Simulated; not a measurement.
**CrPdO2 (R-3m): electron–phonon coupling and resistivity**

The plan: relax CrPdO2 (R-3m), check its phonons, and, if the lattice is stable, compute its Eliashberg function and ρ(T).

Method: DFT PBEsol, scalar-relativistic, plane waves, PAW; PAW set soft_1.

**Measured values to reproduce.**

For PdCrO2 (average of three measurements on two single crystals), “Quantum Oscillations and Magnetic Reconstruction in the Delafossite PdCrO2” (2015, arxiv:1504.08104) gives, by transport on bar-shaped crystals: in-plane resistivity at 295 K (in-plane resistivity at room temperature) 8.2 ± 1 μΩ cm.

“Critical behavior of the metallic triangular-lattice Heisenberg antiferromagnet PdCrO2” (2009, arxiv:0903.5206) reports for PdCrO2, by low-temperature specific heat (sintered pressed pellet): Sommerfeld coefficient γ (electronic specific-heat coefficient in the antiferromagnetic state …) 1.4 ± 0.2 mJ/(mol K²).

## Step 1: The structure

Symmetry: R-3m, No. 166, trigonal system. The conventional cell has a = 2.944 Å, b = 2.944 Å, c = 18.058 Å, α = 90.00°, β = 90.00°, γ = 120.00°. Nearest to Cr lie 6 O at 1.97 Å. Pd has 2 O at 2.01 Å nearest. Nearest to O lie 3 Cr at 1.97 Å and 1 Pd at 2.01 Å. Farther neighbours and most contacts between anions are not listed.

## Step 2: Quick single point

One cheap point first: pressure, gap and cost.

The input, input.yaml:

```yaml
crystal:
  lattice:
    - [1.4720562901, 0.8498920953, 6.0193976397]
    - [-1.4720562901, 0.8498920953, 6.0193976397]
    - [0.0, -1.6997841907, 6.0193976397]
  atoms:
    - { symbol: Cr, position: [0.5, 0.5, 0.5], spin: 3.0 }
    - { symbol: Pd, position: [0.0, 0.0, 0.0] }
    - { symbol: O, position: [0.88867409, 0.88867409, 0.88867409] }
    - { symbol: O, position: [0.11132591, 0.11132591, 0.11132591] }
kpoints:
  mp_grid: { grid: [9, 9, 9] }
hamiltonian:
  xc: pbesol
  pseudopotentials: { kind: paw, paw: { folder: soft_1 }, xc_functional: pbe }
scf:
  occupations: { method: gaussian, width: 0.1 }
  lower_state_search: "off"
output:
  forces: true
  stress: true
  eigenvalues: true
  populations: true
magnetization:
  spin_polarized: true
```

Started as:

```bash
> dft run input.yaml --threads 16 --pin off --max-ram 92160MiB --backend cuda --events-out ev --progress --plain --runs-dir out --max-vram 78GiB
```

Numbers of over 12 decimals in the logs are rounded to 6 here.

The log of the run:

```text
[the first part of the log is left out]
  E_xc         = -391.083000
  E_vxc        = -499.222316  (∫ρ·V_xc dr)
  E_paw        = -5251.158188  (= ΣΔE_a)
  E_vpaw       = -783.284987  (= ΣTr[D̂ρ^β])
  E_aug_tail   = 0.002763  (compensation charges beyond the density's cutoff)
  E_ewald      = -4861.828773
  E_core_change = 0.533101  (= ΣΔE_core)
  E_smearing   = -0.005614  (= −TS)
  E_closure    = 0.000000  (closes the sum)
  Σ components = -11377.946831   (vs F -11377.946831, Δ=0.00e0)
--- Forces (eV/Å), atoms counted from 1 ---
  atom   1  Cr     0.00000000    -0.00000000    -0.00000000
  atom   2  Pd    -0.00000000     0.00000000    -0.00000000
  atom   3  O     -0.00000000     0.00000000    -0.18407005
  atom   4  O      0.00000000    -0.00000000     0.18407005
  max |Σ_I F_I| component: 1.72e-26 eV/Å
--- Stress (GPa, compression-positive) ---
       -4.628552       0.000000       0.000000
        0.000000      -4.628552       0.000000
        0.000000       0.000000      -5.426115
  P = ⅓ Tr σ = -4.8944 GPa (-48.944 kbar)
--- Band table (eV; the first three rows and the last of 170) ---
  k-point 0 ↑: bands = ["-70.6809", "-59.2799", "-36.8225", "-36.1532", "-36.1532", "-30.7360", "-30.6713", "-30.6713", "-6.8929", "-5.2290", "5.1083", "7.4477", "7.4477", "8.8175", "9.4961", "10.6243", "10.6243", "11.2035", "11.2035", "11.9245", "11.9245", "12.4188", "12.4188", "12.8364", "16.2363", "16.5043", "16.5043", "19.3321", "22.1120"]
  k-point 1 ↑: bands = ["-70.6793", "-59.2770", "-36.8204", "-36.1705", "-36.1575", "-30.7314", "-30.6969", "-30.6769", "-6.7617", "-5.2484", "5.2690", "7.1493", "7.5389", "8.9564", "9.7594", "10.0984", "10.2741", "11.1203", "11.4056", "11.7836", "11.9294", "12.5399", "12.7022", "12.8861", "16.1611", "16.4237", "16.4726", "19.9547", "22.3970"]
  k-point 2 ↑: bands = ["-70.6753", "-59.2698", "-36.8153", "-36.2141", "-36.1685", "-30.7613", "-30.7194", "-30.6909", "-6.4149", "-5.3014", "5.6869", "6.7125", "7.7655", "8.4025", "9.6927", "9.7238", "10.1034", "11.1393", "11.5571", "11.8880", "11.9716", "12.6529", "13.0751", "13.1158", "15.7477", "16.2657", "16.8034", "21.2519", "23.1155"]
  k-point 84 ↓: bands = ["-70.6560", "-56.4358", "-36.7814", "-36.1532", "-36.1402", "-27.9250", "-27.9213", "-27.8981", "-6.4840", "-5.4302", "6.8535", "7.2065", "8.2015", "8.5338", "9.3458", "9.5530", "9.8949", "11.1273", "11.4189", "12.5805", "12.7117", "15.1157", "15.3501", "16.0934", "16.9266", "17.5725", "18.0075", "19.1786", "23.1845"]
--- Löwdin populations: 4 sites ---
  site symbol       q [e]    m [muB]
     0     Cr     12.9589     2.7359
     1     Pd     17.0871     0.0258
     2      O      6.7526     0.0209
     3      O      6.7526     0.0209
  spilling = 0.010199 (of n_electrons = 44.000000)
```

Wall time 1.7 s (1 × NVIDIA GB200 with 16 threads of Arm Neoverse V2, shared host); peak memory 1.2 GiB; 4.8 s of CPU time.

This step gave:

| Property | Result |
| --- | --- |
| magnetization | 2.878 μB |
| absolute magnetization | 2.951 μB |
| site moments | 2.297, 0.02479, 0.005263, 0.005263 μB |
| pressure | -4.894 GPa |
| volume per atom | 11.30 Å³/atom |
| metallic on mesh | yes |
| gap on the k-mesh | 0 eV |

The start is at -4.9 GPa on this mesh and has no gap.

## Step 3: Relaxing cell and atoms

The structure is brought to rest under this functional.

input.yaml, the sections that differ from step 2:

```yaml
crystal:
  lattice:
    - [1.4720562901, 0.8498920953, 6.0193976397]
    - [-1.4720562901, 0.8498920953, 6.0193976397]
    - [0.0, -1.6997841907, 6.0193976397]
  atoms:
    - { symbol: Cr, position: [0.5, 0.5, 0.5], spin: 2.53 }
    - { symbol: Pd, position: [0.0, 0.0, 0.0] }
    - { symbol: O, position: [0.88867409, 0.88867409, 0.88867409] }
    - { symbol: O, position: [0.11132591, 0.11132591, 0.11132591] }
kpoints:
  mp_grid: { grid: [12, 12, 12] }
scf:
  occupations: { method: gaussian, width: 0.1 }
relax:
  adjacent_minimum: "off"
  f_tol: 0.005
  max_steps: 80
  cell: { stress_tol: 0.05 }
# hamiltonian, output, magnetization: as in step 2
```

The log of the run:

```text
basis.fft_grid_basis auto: the FFT boxes are laid along the combinations [[1, 0, -1], [0, 1, -1], [0, 0, 1]] of the cell's own vectors, 2.944, 2.944 and 6.255 Å long. The dense box has 20×20×45 points. Along the cell's own vectors, as sized, it would have 45×45×45, 5.06 times as many. Of the 12 symmetry operations that the crystal satisfies within crystal.symmetry.tolerance (time reversal apart; of a slab, those that [...]
[...]
Crystal: 4 atoms, lattice volume = 45.185 Å³
Basis set: ecut = 420 eV, 885 PW (Γ), FFT grids on a1−a3, a2−a3, a3, exchange–correlation on 40×40×90 points (8 copies of the dense FFT grid, shifted against one another)
Bands: 28, of which v1, the nominal top of the filled ones, is band 22 counted from 1 (21 counted from 0)
Symmetry: 12 space group operations
[...]
k-points: 189 of 1728
[...]
Starting moments: Σ|m| = 2.53 μB on 1 of 4 sites
[...]
SCF iter   1: F=—  HF=-11379.065970 eV  |F-HF|=—  |Δ(HF+E_count)|=         —  Δρ=7.46e-2 (↑7.46e-2 ↓6.26e-2)  dr2=8.62e0  dr2_m=4.68e-1  M=2.784 μB ∫|m|=2.786 μB  β_m=0.30  ethr=3.10e-3  ⟨swp⟩=4.2  Hψ=35181  notcnv=0
[...]
spin=Collinear: Kerker preconditioning applied to the charge; magnetization (m = ρ↑ − ρ↓) channel mixes plain (no charge-response kernel on spin).
SCF iter   2: F=—  HF=-11378.146363 eV  |F-HF|=—  |Δ(HF+E_count)|=   9.20e-1  Δρ=4.14e-2 (↑4.14e-2 ↓3.97e-2)  dr2=1.44e0  dr2_m=2.94e-1  M=2.839 μB ∫|m|=2.857 μB  β_m=0.43  ethr=3.10e-3  ⟨swp⟩=2.0  Hψ=18034  notcnv=0  defer=189
[...]
SCF 1 converged in 12 iterations: F = -11377.938970 eV  dr2 = 4.43e-8
[...]
SCF 2 converged in 9 iterations: F = -11377.955502 eV  dr2 = 5.90e-8
[...]
SCF 3 converged in 9 iterations: F = -11377.958493 eV  dr2 = 9.97e-9
[...]
SCF 4 converged in 8 iterations: F = -11377.958479 eV  dr2 = 2.71e-8
[...]
SCF 5 converged in 7 iterations: F = -11377.958466 eV  dr2 = 2.35e-11
[...]
SCF 6 converged in 10 iterations: F = -11377.956214 eV  dr2 = 8.08e-12
[...]
SCF 7 converged in 8 iterations: F = -11377.956267 eV  dr2 = 8.31e-9
[...]
SCF 8 converged in 7 iterations: F = -11377.956216 eV  dr2 = 3.03e-11
[...]
basis re-selected at this cell: Δ(F+E_penalty+E_count) = +5.089e-5 eV, ΔP = -0.001 GPa vs the last step (what re-selecting the basis moved, of the pressure what is left beyond the Pulay correction that the steps carried, after the strain that the cell walked since its last selection, with what the two solves' SCF thresholds leave and, on support functions, any second-order correction that the steps lacked; it is no m [...]
SCF converged after 7 iterations
Magnetization: 2.8059 μB (23.4030 up, 20.5970 down)
Absolute magnetization: 2.9142 μB (∫|ρ↑−ρ↓|, with the PAW one-centre terms)
[...]
Per-site moments (μB) at R_I (Å): [(2.262878, 0.805995), (-0.00957935, 0.824931), (0.00854677, 0.805995), (0.00854677, 0.805995)]
Free energy (F): -11377.956216 eV
[...]
Internal energy: -11377.950750 eV  (E = F + TS)
E sigma→0 (E₀):  -11377.953483 eV
Entropy (-TS):   -0.005466 eV (-1.367 meV/atom)
Fermi energy:    14.016525 eV
[...]
--- Stress (GPa, compression-positive) ---
       -0.001851       0.000000      -0.000000
        0.000000      -0.001851       0.000000
       -0.000000       0.000000      -0.002352
  P = ⅓ Tr σ = -0.0020 GPa (-0.020 kbar)
--- Band table (eV; the first three rows and the last of 378) ---
  k-point 0 ↑: bands = [... 18 lower, 11.6459, 12.3876, 12.3876, 12.8833, 12.8833, 13.3352, 16.8360, 17.1051, ... 2 higher]
  k-point 1 ↑: bands = [... 18 lower, 11.7691, 12.3067, 12.3925, 12.9634, 13.0627, 13.3609, 16.8611, 16.9969, ... 2 higher]
  k-point 2 ↑: bands = [... 18 lower, 12.0860, 12.0867, 12.3984, 13.0797, 13.4116, 13.4631, 16.5079, 16.9363, ... 2 higher]
  k-point 188 ↓: bands = [... 18 lower, 11.6376, 13.2686, 13.2686, 15.5575, 15.5575, 16.5470, 18.0470, 18.2034, ... 2 higher]
--- Relaxed structure (6 steps of the walk, 6 accepted, 2 SCFs on fresh bases) ---
  F+E_penalty+E_count = -11377.95621600 eV   max|allowed force component| = 1.688e-6 eV/Å   (the final SCF, on the basis selected at the relaxed cell)
  cell:  # Å, volume = 44.1245 Å³
    - [1.460096, 0.842987, 5.974839]
    - [-1.460096, 0.842987, 5.974839]
    - [0, -1.685974, 5.974839]
  atoms:
    - { symbol: Cr, position: [0.5, 0.5, 0.5] }
    - { symbol: Pd, position: [0, 0, 0] }
    - { symbol: O, position: [0.888430, 0.888430, 0.888430] }
    - { symbol: O, position: [0.111570, 0.111570, 0.111570] }
--- Löwdin populations: 4 sites ---
  site symbol       q [e]    m [muB]
     0     Cr     12.9743     2.7060
     1     Pd     17.0919    -0.0114
     2      O      6.7452     0.0236
     3      O      6.7452     0.0236
  spilling = 0.010079 (of n_electrons = 44.000000)
```

The job ended after 16 s (1 × NVIDIA GB200 with 16 threads; peak memory 1.2 GiB; 1.8 min of CPU time).

The steps of the relaxation:

```csv
step,energy less that of the first step (eV),largest force component (eV/Å),pressure (GPa),volume (Å³)
1,0.0000,0.1977,-4.84,45.18
2,-0.0165,0.1329,-1.62,44.45
3,-0.0195,0.0258,0.07,44.12
4,-0.0195,0.0065,0.02,44.14
5,-0.0195,0.0003,0.00,44.14
6,-0.0172,0.0002,-0.09,44.14
7,-0.0173,0.0001,0.00,44.12
8,-0.0172,0.0000,0.00,44.12
```

The log counts 2 steps on a newly chosen plane-wave basis, not all of them marked here; energy and pressure can jump at such steps.

Forces are held to the 12 operations that the run works with; a distortion that breaks them can't arise in this run.

```csv
"conventional cell, symmetrised",before,after,change
a (Å),2.944,2.920,-0.8 %
b (Å),2.944,2.920,-0.8 %
c (Å),18.058,17.925,-0.7 %
volume (Å³/atom),11.30,11.03,-2.3 %
```

The relaxed structure:

```xyz
4
Lattice="1.4601 0.8430 5.9748 -1.4601 0.8430 5.9748 0.0000 -1.6860 5.9748" Properties=species:S:1:pos:R:3 pbc="T T T"
Cr    0.0000    0.0000    8.9623
Pd    0.0000    0.0000    0.0000
O     0.0000    0.0000   15.9247
O     0.0000    0.0000    1.9998
```

This step gave:

- magnetization: 2.806 μB
- absolute magnetization: 2.914 μB
- site moments: 2.263, -0.009579, 0.008547, 0.008547 μB
- pressure: -0.002018 GPa
- volume per atom: 11.03 Å³/atom

The largest force is now 1.7e-6 eV/Å and the largest stress component 0.0024 GPa.

## Step 4: Relaxing tightly for phonons

No force is left; the cell is relaxed once more with another smearing and tight thresholds.

input.yaml, the sections that differ from step 3:

```yaml
crystal:
  lattice:
    - [1.4600959312, 0.8429867789, 5.9748388618]
    - [-1.4600959312, 0.8429867789, 5.9748388618]
    - [0.0, -1.6859735578, 5.9748388618]
  atoms:
    - { symbol: Cr, position: [0.5, 0.5, 0.5], spin: 2.49 }
    - { symbol: Pd, position: [0.0, 0.0, 0.0] }
    - { symbol: O, position: [0.8884303315, 0.8884303315, 0.8884303315] }
    - { symbol: O, position: [0.1115696685, 0.1115696685, 0.1115696685] }
scf:
  occupations: { method: gaussian, width: 0.15 }
relax:
  adjacent_minimum: "off"
  f_tol: 0.001
  max_steps: 60
  cell: { stress_tol: 0.01 }
# kpoints, hamiltonian, output, magnetization: as in step 3
```

The log of the run:

```text
[the first part of the log is left out]
  atom   1  Cr     0.00000000     0.00000000    -0.00000000
  atom   2  Pd    -0.00000000    -0.00000000    -0.00000000
  atom   3  O      0.00000000    -0.00000000    -0.00011845
  atom   4  O      0.00000000     0.00000000     0.00011845
  max |Σ_I F_I| component: 1.36e-20 eV/Å
--- Stress (GPa, compression-positive) ---
        0.002250       0.000000      -0.000000
        0.000000       0.002250       0.000000
       -0.000000       0.000000       0.001996
  P = ⅓ Tr σ = 0.0022 GPa (0.022 kbar)
[...]
cell:  # Å, volume = 44.1085 Å³
    - [1.459493, 0.842639, 5.977605]
    - [-1.459493, 0.842639, 5.977605]
    - [0, -1.685277, 5.977605]
  atoms:
    - { symbol: Cr, position: [0.500000, 0.500000, 0.500000] }
    - { symbol: Pd, position: [0, 0, 0] }
    - { symbol: O, position: [0.888423, 0.888423, 0.888423] }
    - { symbol: O, position: [0.111577, 0.111577, 0.111577] }
--- Löwdin populations: 4 sites ---
  site symbol       q [e]    m [muB]
     0     Cr     12.9740     2.6950
     1     Pd     17.0940    -0.0165
     2      O      6.7441     0.0226
     3      O      6.7441     0.0226
  spilling = 0.010085 (of n_electrons = 44.000000)
```

Wall time 11 s (1 × NVIDIA GB200 with 16 threads); peak memory 1.1 GiB.

Little changed from the start: no atom moved by 0.005 Å and no cell edge by 0.1 %.

Numbers from this step:

```yaml
magnetization: 2.789 μB
absolute_magnetization: 2.902 μB
site_moments: 2.254, -0.01451, 0.007703, 0.007703 μB
pressure: 0.002165 GPa
```

The largest force is now 1.2e-4 eV/Å and the largest stress component 0.0022 GPa, small enough for phonons.

(Continued in part 2 of 3.)

[Logs are printed without paths, hosts, clocks, repeated set-up lines and the standing remarks that a program may print on its own settings, such as how far it seeks lower states.]

[Hosts, paths, dates, database ids (printed as entryN), source tags and the programs' standing remarks are cut or masked in the printed files.]
